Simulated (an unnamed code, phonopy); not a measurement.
# Yb (Fm-3m): phonons against volume, part 3 of 4

Aim: how the vibrations of Yb shift with volume, and the expansion that follows.

unnamed code; DFT PBE, scalar-relativistic, plane waves, PAW.

So far, highest frequency (cm⁻¹): step 6 (phonons, V/V0 1) 92.5.

**10. Phonons, V/V0 0.985**

Phonons at this volume give one point of F(V, T); meshes stay fixed along the series.

input.yaml

```yaml
crystal:
  lattice:
    - [0.0, 2.598666776, 2.598666776]
    - [2.598666776, 0.0, 2.598666776]
    - [2.598666776, 2.598666776, 0.0]
  atoms:
    - { symbol: Yb, position: [0.0, 0.0, 0.0] }
kpoints:
  mp_grid: { grid: [16, 16, 16] }
hamiltonian:
  xc: pbe
scf:
  occupations: { method: gaussian, width: 0.1 }
output:
  eigenvalues: true
phonons:
  method: dfpt
  qmesh: [4, 4, 4]
  temperatures: { t_max: 1000, t_step: 50 }
  qpath:
    path:
      - [[0.0, 0.0, 0.0], [0.5, 0.0, 0.5], [0.625, 0.25, 0.625]]
      - [[0.375, 0.375, 0.75], [0.0, 0.0, 0.0], [0.5, 0.5, 0.5], [0.5, 0.25, 0.75], [0.5, 0.0, 0.5]]
    npoints: 10
```

Run with:

```sh
$ dft run input.yaml --threads 4 --pin off --max-ram 8192MiB --backend cpu --events-out ev --progress --plain --runs-dir out
```

Numbers of over 12 decimals in the logs are rounded to 6 here.

Log:

```text
[...]
Crystal: 1 atoms, lattice volume = 35.098 Å³
Basis set: ecut = 420 eV, 701 PW (Γ), exchange–correlation on 50×50×50 points (8 copies of the dense FFT grid, shifted against one another)
Bands: 16, of which v1, the nominal top of the filled ones, is band 12 counted from 1 (11 counted from 0)
Symmetry: 48 space group operations
k-points: 145 of 4096
[...]
k-point 144: bands = [... 8 lower, 10.5860, 10.5860, 10.6230, 10.9511, 11.7693, 11.7693, 13.8759, 18.1276]
[...]
ASR residual: 1.589e-4 → 0.000e0 eV/Å²; symmetrization residual: 1.085e-10 eV/Å²
  ASR residual per site (eV/Å²): 1.59e-4
  Γ frequencies (cm⁻¹): 0.00 0.00 0.00
--- Phonons (arbitrary-q DFPT): 8 irreducible q on the 4×4×4 mesh ---
[...]
interpolated dispersion: 62 rows × 3 modes
[...]
[key lines of the parts left out:]
SCF converged after 11 iterations
Free energy (F): -13795.028372 eV
Fermi energy:    10.969826 eV
```

It took 5.4 min on 4 threads of Arm Neoverse V1, shared host; peak memory 4.4 GiB; 21 min of CPU time.

No LO-TO term. The phonon branches at the labelled points (cm⁻¹):

```
    point  branch 1  branch 2  branch 3
        Γ         0         0         0
  halfway        50        50        60
        X        71        71        94
  halfway        69        73        93
        U        63        77        88
jump to K        63        77        88
  halfway        30        54        68
        Γ         0         0         0
  halfway        31        31        63
        L        46        46        88
  halfway        54        66        87
        W        64        84        84
  halfway        68        75        91
        X        71        71        94
```

The phonon branches as a text plot (rows in cm⁻¹):

```
     92 |           *****                                     ***
     88 |         **     **                     *******     **
     85 |                  *                   *       *****
     81 |        *         **                 *            *
     77 |                ** ***                         *   **
     73 |       *    ****      *             *         *      ***
     69 |         ***  **    ** *                             **
     65 |        *       **                 *         *  *****
     61 |      *               *                     *  *
     57 |       *          *     *                     *
     53 |                   *   *          *        ***
     49 |    ***                                   **
     45 |                    **  ***            ***
     41 |    **                           *   **
     37 |   *                  *             *
     33 |   *                     ***
     30 |                       *        *  *
     26 |  *                               *
     22 |  *                     *  *
     18 |                         ** *    *
     14 | *                             **
     10 | *                         **
      6 |                            *  *
      2 |*                            **
         Γ           X  U|K            Γ         L        W     X
```

No mode is imaginary beyond numerical noise at the solved wavevectors.

**11. Single point at a scaled cell, V/V0 1.03**

Symmetry fixes every atom, so a single point at the scaled cell gives the energy and pressure of this member.

The cell differs from the one that the last finished run ended in (a 3.675 → 3.730 Å, b 3.675 → 3.730 Å, c 3.675 → 3.730 Å).

input.yaml, the sections that differ from step 10:

```yaml
crystal:
  lattice:
    - [0.0, 2.6376525827, 2.6376525827]
    - [2.6376525827, 0.0, 2.6376525827]
    - [2.6376525827, 2.6376525827, 0.0]
  atoms:
    - { symbol: Yb, position: [0.0, 0.0, 0.0] }
output:
  forces: true
  stress: true
  eigenvalues: true
# kpoints, hamiltonian, scf: as in step 10
# phonons: removed
```

Log:

```text
[...]
Crystal: 1 atoms, lattice volume = 36.701 Å³
Basis set: ecut = 420 eV, 725 PW (Γ), exchange–correlation on 50×50×50 points (8 copies of the dense FFT grid, shifted against one another)
Bands: 16, of which v1, the nominal top of the filled ones, is band 12 counted from 1 (11 counted from 0)
Symmetry: 48 space group operations
[...]
k-points: 145 of 4096
[...]
--- Band table (eV; the first three rows and the last of 145) ---
  k-point 0: bands = [... 8 lower, 10.0261, 10.1168, 10.1168, 10.1168, 13.2603, 13.2603, 13.2603, 15.3499]
  k-point 1: bands = [... 8 lower, 10.0282, 10.1117, 10.1117, 10.1169, 13.1354, 13.3073, 13.3073, 15.2911]
  k-point 2: bands = [... 8 lower, 10.0342, 10.0985, 10.0985, 10.1173, 12.8110, 13.4225, 13.4225, 15.1673]
  k-point 144: bands = [... 8 lower, 10.0460, 10.0460, 10.0799, 10.4215, 11.1887, 11.1887, 13.1821, 17.3385]
[key lines of the parts left out:]
SCF converged after 8 iterations
Free energy (F): -13795.026998 eV
Fermi energy:    10.419239 eV
P = ⅓ Tr σ = -0.5493 GPa (-5.493 kbar)
```

The job ended after 1.4 s (4 threads; peak memory 0.37 GiB).

The run ends at a pressure of -0.55 GPa.

**12. Phonons, V/V0 1.03**

The same q-mesh and k-mesh are kept at every volume, so that much of their error can cancel in the differences.

input.yaml, the sections that differ from step 11:

```yaml
output:
  eigenvalues: true
phonons:
  method: dfpt
  qmesh: [4, 4, 4]
  temperatures: { t_max: 1000, t_step: 50 }
  qpath:
    path:
      - [[0.0, 0.0, 0.0], [0.5, 0.0, 0.5], [0.625, 0.25, 0.625]]
      - [[0.375, 0.375, 0.75], [0.0, 0.0, 0.0], [0.5, 0.5, 0.5], [0.5, 0.25, 0.75], [0.5, 0.0, 0.5]]
    npoints: 10
# crystal, kpoints, hamiltonian, scf: as in step 11
```

Log:

```text
[...]
Crystal: 1 atoms, lattice volume = 36.701 Å³
Basis set: ecut = 420 eV, 725 PW (Γ), exchange–correlation on 50×50×50 points (8 copies of the dense FFT grid, shifted against one another)
Bands: 16, of which v1, the nominal top of the filled ones, is band 12 counted from 1 (11 counted from 0)
Symmetry: 48 space group operations
k-points: 145 of 4096
[...]
k-point 144: bands = [... 8 lower, 10.0460, 10.0460, 10.0799, 10.4215, 11.1887, 11.1887, 13.1821, 17.3385]
[...]
ASR residual: 4.645e-5 → 0.000e0 eV/Å²; symmetrization residual: 6.912e-11 eV/Å²
  ASR residual per site (eV/Å²): 4.65e-5
  Γ frequencies (cm⁻¹): 0.00 0.00 0.00
--- Phonons (arbitrary-q DFPT): 8 irreducible q on the 4×4×4 mesh ---
[...]
interpolated dispersion: 62 rows × 3 modes
[...]
[key lines of the parts left out:]
SCF converged after 12 iterations
Free energy (F): -13795.026998 eV
Fermi energy:    10.419220 eV
```

It took 5.9 min on 4 threads; peak memory 4.5 GiB; 22 min of CPU time.

No mode is imaginary beyond numerical noise at the solved wavevectors.

**13. Single point at a scaled cell, V/V0 0.97**

Symmetry fixes every atom, so a single point at the scaled cell gives the energy and pressure of this member.

The cell differs from the one that the last finished run ended in (a 3.730 → 3.656 Å, b 3.730 → 3.656 Å, c 3.730 → 3.656 Å).

input.yaml, the sections that differ from step 12:

```yaml
crystal:
  lattice:
    - [0.0, 2.5854080414, 2.5854080414]
    - [2.5854080414, 0.0, 2.5854080414]
    - [2.5854080414, 2.5854080414, 0.0]
  atoms:
    - { symbol: Yb, position: [0.0, 0.0, 0.0] }
output:
  forces: true
  stress: true
  eigenvalues: true
# kpoints, hamiltonian, scf: as in step 12
# phonons: removed
```

Log:

```text
[...]
Crystal: 1 atoms, lattice volume = 34.563 Å³
Basis set: ecut = 420 eV, 645 PW (Γ), exchange–correlation on 50×50×50 points (8 copies of the dense FFT grid, shifted against one another)
Bands: 16, of which v1, the nominal top of the filled ones, is band 12 counted from 1 (11 counted from 0)
Symmetry: 48 space group operations
[...]
k-points: 145 of 4096
[...]
--- Band table (eV; the first three rows and the last of 145) ---
  k-point 0: bands = [... 8 lower, 10.7525, 10.8548, 10.8548, 10.8548, 14.0580, 14.0580, 14.0580, 16.2794]
  k-point 1: bands = [... 8 lower, 10.7548, 10.8491, 10.8491, 10.8550, 13.9281, 14.1082, 14.1082, 16.2162]
  k-point 2: bands = [... 8 lower, 10.7615, 10.8341, 10.8341, 10.8554, 13.5928, 14.2316, 14.2316, 16.0831]
  k-point 144: bands = [... 8 lower, 10.7759, 10.7759, 10.8140, 11.1384, 11.9746, 11.9746, 14.1198, 18.4060]
[key lines of the parts left out:]
SCF converged after 8 iterations
Free energy (F): -13795.026832 eV
Fermi energy:    11.162686 eV
P = ⅓ Tr σ = 0.6229 GPa (6.229 kbar)
```

Wall time 1.7 s (4 threads); peak memory 0.37 GiB; 5 s of CPU time.

The run ends at a pressure of 0.62 GPa.

**14. Phonons, V/V0 0.97**

The same q-mesh and k-mesh are kept at every volume, so that much of their error can cancel in the differences.

input.yaml, the sections that differ from step 13:

```yaml
output:
  eigenvalues: true
phonons:
  method: dfpt
  qmesh: [4, 4, 4]
  temperatures: { t_max: 1000, t_step: 50 }
  qpath:
    path:
      - [[0.0, 0.0, 0.0], [0.5, 0.0, 0.5], [0.625, 0.25, 0.625]]
      - [[0.375, 0.375, 0.75], [0.0, 0.0, 0.0], [0.5, 0.5, 0.5], [0.5, 0.25, 0.75], [0.5, 0.0, 0.5]]
    npoints: 10
# crystal, kpoints, hamiltonian, scf: as in step 13
```

Log:

```text
[...]
Crystal: 1 atoms, lattice volume = 34.563 Å³
Basis set: ecut = 420 eV, 645 PW (Γ), exchange–correlation on 50×50×50 points (8 copies of the dense FFT grid, shifted against one another)
Bands: 16, of which v1, the nominal top of the filled ones, is band 12 counted from 1 (11 counted from 0)
Symmetry: 48 space group operations
k-points: 145 of 4096
[...]
k-point 144: bands = [... 8 lower, 10.7759, 10.7759, 10.8140, 11.1384, 11.9746, 11.9746, 14.1198, 18.4061]
[...]
ASR residual: 9.243e-5 → 0.000e0 eV/Å²; symmetrization residual: 6.063e-11 eV/Å²
  ASR residual per site (eV/Å²): 9.24e-5
  Γ frequencies (cm⁻¹): 0.00 0.00 0.00
--- Phonons (arbitrary-q DFPT): 8 irreducible q on the 4×4×4 mesh ---
[...]
interpolated dispersion: 62 rows × 3 modes
[...]
[key lines of the parts left out:]
SCF converged after 11 iterations
Free energy (F): -13795.026832 eV
Fermi energy:    11.162694 eV
```

It took 5.2 min on 4 threads; peak memory 5.2 GiB; 19 min of CPU time.

No mode is imaginary beyond numerical noise at the solved wavevectors.

**15. Single point at a scaled cell, V/V0 1.05**

Symmetry fixes every atom, so a single point at the scaled cell gives the energy and pressure of this member.

The cell differs from the one that the last finished run ended in (a 3.656 → 3.754 Å, b 3.656 → 3.754 Å, c 3.656 → 3.754 Å).

input.yaml, the sections that differ from step 14:

```yaml
crystal:
  lattice:
    - [0.0, 2.6546154449, 2.6546154449]
    - [2.6546154449, 0.0, 2.6546154449]
    - [2.6546154449, 2.6546154449, 0.0]
  atoms:
    - { symbol: Yb, position: [0.0, 0.0, 0.0] }
output:
  forces: true
  stress: true
  eigenvalues: true
# kpoints, hamiltonian, scf: as in step 14
# phonons: removed
```

Log:

```text
[...]
Crystal: 1 atoms, lattice volume = 37.414 Å³
Basis set: ecut = 420 eV, 725 PW (Γ), exchange–correlation on 54×54×54 points (8 copies of the dense FFT grid, shifted against one another)
Bands: 16, of which v1, the nominal top of the filled ones, is band 12 counted from 1 (11 counted from 0)
Symmetry: 48 space group operations
[...]
k-points: 145 of 4096
[...]
--- Band table (eV; the first three rows and the last of 145) ---
  k-point 0: bands = [... 8 lower, 9.8004, 9.8877, 9.8877, 9.8877, 13.0132, 13.0132, 13.0132, 15.0620]
  k-point 1: bands = [... 8 lower, 9.8025, 9.8829, 9.8829, 9.8878, 12.8898, 13.0591, 13.0591, 15.0047]
  k-point 2: bands = [... 8 lower, 9.8083, 9.8701, 9.8701, 9.8882, 12.5690, 13.1718, 13.1718, 14.8836]
  k-point 144: bands = [... 8 lower, 9.8195, 9.8195, 9.8520, 10.2007, 10.9465, 10.9465, 12.8906, 17.0084]
[key lines of the parts left out:]
SCF converged after 8 iterations
Free energy (F): -13795.023823 eV
Fermi energy:    10.187707 eV
P = ⅓ Tr σ = -0.8756 GPa (-8.756 kbar)
```

The job ended after 1.7 s (4 threads; peak memory 0.37 GiB).

The run ends at a pressure of -0.88 GPa.

**16. Phonons, V/V0 1.05**

Phonons at this volume give one point of F(V, T); meshes stay fixed along the series.

input.yaml, the sections that differ from step 15:

```yaml
output:
  eigenvalues: true
phonons:
  method: dfpt
  qmesh: [4, 4, 4]
  temperatures: { t_max: 1000, t_step: 50 }
  qpath:
    path:
      - [[0.0, 0.0, 0.0], [0.5, 0.0, 0.5], [0.625, 0.25, 0.625]]
      - [[0.375, 0.375, 0.75], [0.0, 0.0, 0.0], [0.5, 0.5, 0.5], [0.5, 0.25, 0.75], [0.5, 0.0, 0.5]]
    npoints: 10
# crystal, kpoints, hamiltonian, scf: as in step 15
```

Log:

```text
[...]
Crystal: 1 atoms, lattice volume = 37.414 Å³
Basis set: ecut = 420 eV, 725 PW (Γ), exchange–correlation on 54×54×54 points (8 copies of the dense FFT grid, shifted against one another)
Bands: 16, of which v1, the nominal top of the filled ones, is band 12 counted from 1 (11 counted from 0)
Symmetry: 48 space group operations
k-points: 145 of 4096
[...]
k-point 144: bands = [... 8 lower, 9.8194, 9.8194, 9.8520, 10.2006, 10.9465, 10.9465, 12.8906, 17.0084]
[...]
ASR residual: 1.503e-4 → 0.000e0 eV/Å²; symmetrization residual: 4.123e-11 eV/Å²
  ASR residual per site (eV/Å²): 1.50e-4
  Γ frequencies (cm⁻¹): 0.00 0.00 0.00
--- Phonons (arbitrary-q DFPT): 8 irreducible q on the 4×4×4 mesh ---
[...]
interpolated dispersion: 62 rows × 3 modes
[...]
[key lines of the parts left out:]
SCF converged after 11 iterations
Free energy (F): -13795.023823 eV
Fermi energy:    10.187691 eV
```

It took 5.8 min on 4 threads; peak memory 4.5 GiB; 22 min of CPU time.

No mode is imaginary beyond numerical noise at the solved wavevectors.

**17. How the modes move with volume**

This step: DFT PBE, scalar-relativistic, plane waves, PAW (phonopy 4.10.0).

Numbers from this step:

| Property | Result |
| --- | --- |
| share of modes with a negative Grüneisen parameter | 0.009 |

Mean Grüneisen, by row:

```
T (K)  heat-capacity-weighted mean  root mean square
   50                        0.857             0.921
  100                        0.886             0.946
  200                        0.893             0.952
  300                        0.895             0.953
  500                        0.895             0.954
  800                        0.896             0.954
```

The mean mode Grueneisen parameter by wavenumber:

```
wavenumber (cm⁻¹)  mean mode Grueneisen parameter
              1.5                               -
              4.6                               -
             10.8                           -1.31
             13.8                           0.494
             20.0                           0.222
             23.0                           0.178
             26.1                           0.129
             32.3                           0.493
             35.3                           0.507
             38.4                           0.537
             44.6                           0.658
             47.6                           0.665
             53.8                           0.794
             56.9                            0.77
             59.9                           0.816
             66.1                           0.919
             69.1                           0.942
             72.2                            1.03
             78.4                            1.22
             81.4                            1.26
             87.6                            1.26
             90.7                            1.31
```

(Continued in part 4 of 4.)

[Logs are printed without paths, hosts, clocks, repeated set-up lines and the standing remarks that a program may print on its own settings, such as how far it seeks lower states.]

[Hosts, paths, dates, database ids (printed as entryN), source tags and the programs' standing remarks are cut or masked in the printed files.]

[A step with changed settings may run another functional than the one named; its input shows which.]

[Pressures of single members of a volume series are the stress at the run's cutoff; with an incomplete basis they can lie off −dE/dV of the same runs, and they are not shown converged.]
